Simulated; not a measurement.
## W (Im-3m, 1 atom in the cell): vibrational entropy S against temperature, fitted and tested on a withheld row

System: W (Im-3m, 1 atom in the cell), 1 W in the cell. Cell as run: a = 2.732, b = 2.732, c = 2.732 Å, angles 109.5, 109.5, 109.5°, 1 atoms. From the study “Lattice dynamics of W (Im-3m, 1 atom in the cell)”.

Method: DFT PBEsol, scalar-relativistic, plane waves, PAW. Settings shared by all rows: cutoff 420 eV, 24×24×24 k-mesh, 4×4×4 q-mesh, Methfessel-Paxton occupations, smearing width 0.2 eV. The program's warnings: eigensolver not converged. Spin-orbit coupling is left out, which can matter for the heavy elements here. A phonon run warned that its eigensolver left some bands unconverged in a pass. These are harmonic frequencies at zero temperature: anharmonic shifts, linewidths and thermal expansion are left out.

Harmonic thermodynamic functions per atom, from the density of states. Interpolated from a 4×4×4 q mesh.

Results; the value marked ? is withheld:

```
temperature (K)  vibrational entropy S (J/mol-atom/K)
              0                                  0.00
             50                                  2.06
            100                                  9.74
            200                                 23.36
            300                                 32.70
            400                                 39.60
            500                                     ?
            600                                 49.51
            700                                 53.32
            800                                 56.62
            900                                 59.54
           1000                                 62.15
```

**Question.** What vibrational entropy S should the row at temperature = 500 K hold? Fit a suitable law to the other rows.

**Law.** At high temperature the harmonic entropy is S = 3R [ln(T/θ₀) + 1] + b/T², with kθ₀ the geometric mean of ħω, so S − 3R ln T is a straight line in 1/T² (3R = 24.943 J/(mol K), T in K). Only rows from 300 K up are used. In symbols, S − 3R ln T = c0 + c1 (10⁴/T²), with vibrational entropy S in J/mol-atom/K.

**Fit.** Least squares on 7 rows: the means are 0.0371096 for 10⁴/T² and -109.994 for S − 3R ln T; the sums about the means are Sxx = 0.00829651 and Sxy = 0.0474811. So c1 = Sxy/Sxx = 5.723 and c0 = -109.994 − c1 × 0.0371096 = -110.207.

```
temperature (K)    10⁴/T²  S − 3R ln T  computed     fit  computed − fit
            300   0.11111    -109.5717     32.70  32.701          -0.001
            400    0.0625    -109.8475     39.60  39.598           0.002
            600  0.027778    -110.0512     49.51  49.513          -0.003
            700  0.020408    -110.0862     53.32  53.316           0.004
            800  0.015625    -110.1169     56.62  56.619           0.001
            900  0.012346    -110.1349     59.54  59.539           0.001
           1000      0.01    -110.1529     62.15  62.153          -0.003
```

The intercept is 3R (1 − ln θ₀), so θ₀ = exp(1 − c0/3R) = 225 K, or 157 cm⁻¹.

**Prediction.** At temperature = 500 K, 10⁴/T² = 0.04, the fit gives S − 3R ln T = -109.9781, so the law predicts 45.035 J/mol-atom/K. The computed value is 45.04 J/mol-atom/K, within one unit of its last digit of the prediction. The row lies between fitted rows, so this is an interpolation.

The run (DFPT phonons, PBEsol, W, 1 atom, k-mesh 24×24×24, cutoff 420 eV, q-mesh 4×4×4) took 2.9 min on 4 threads of AMD EPYC 9R14 (Zen 4), shared host.

[Logs are printed without paths, hosts, clocks, repeated set-up lines and the standing remarks that a program may print on its own settings, such as how far it seeks lower states.]

[Hosts, paths, dates, database ids (printed as entryN), source tags and the programs' standing remarks are cut or masked in the printed files.]
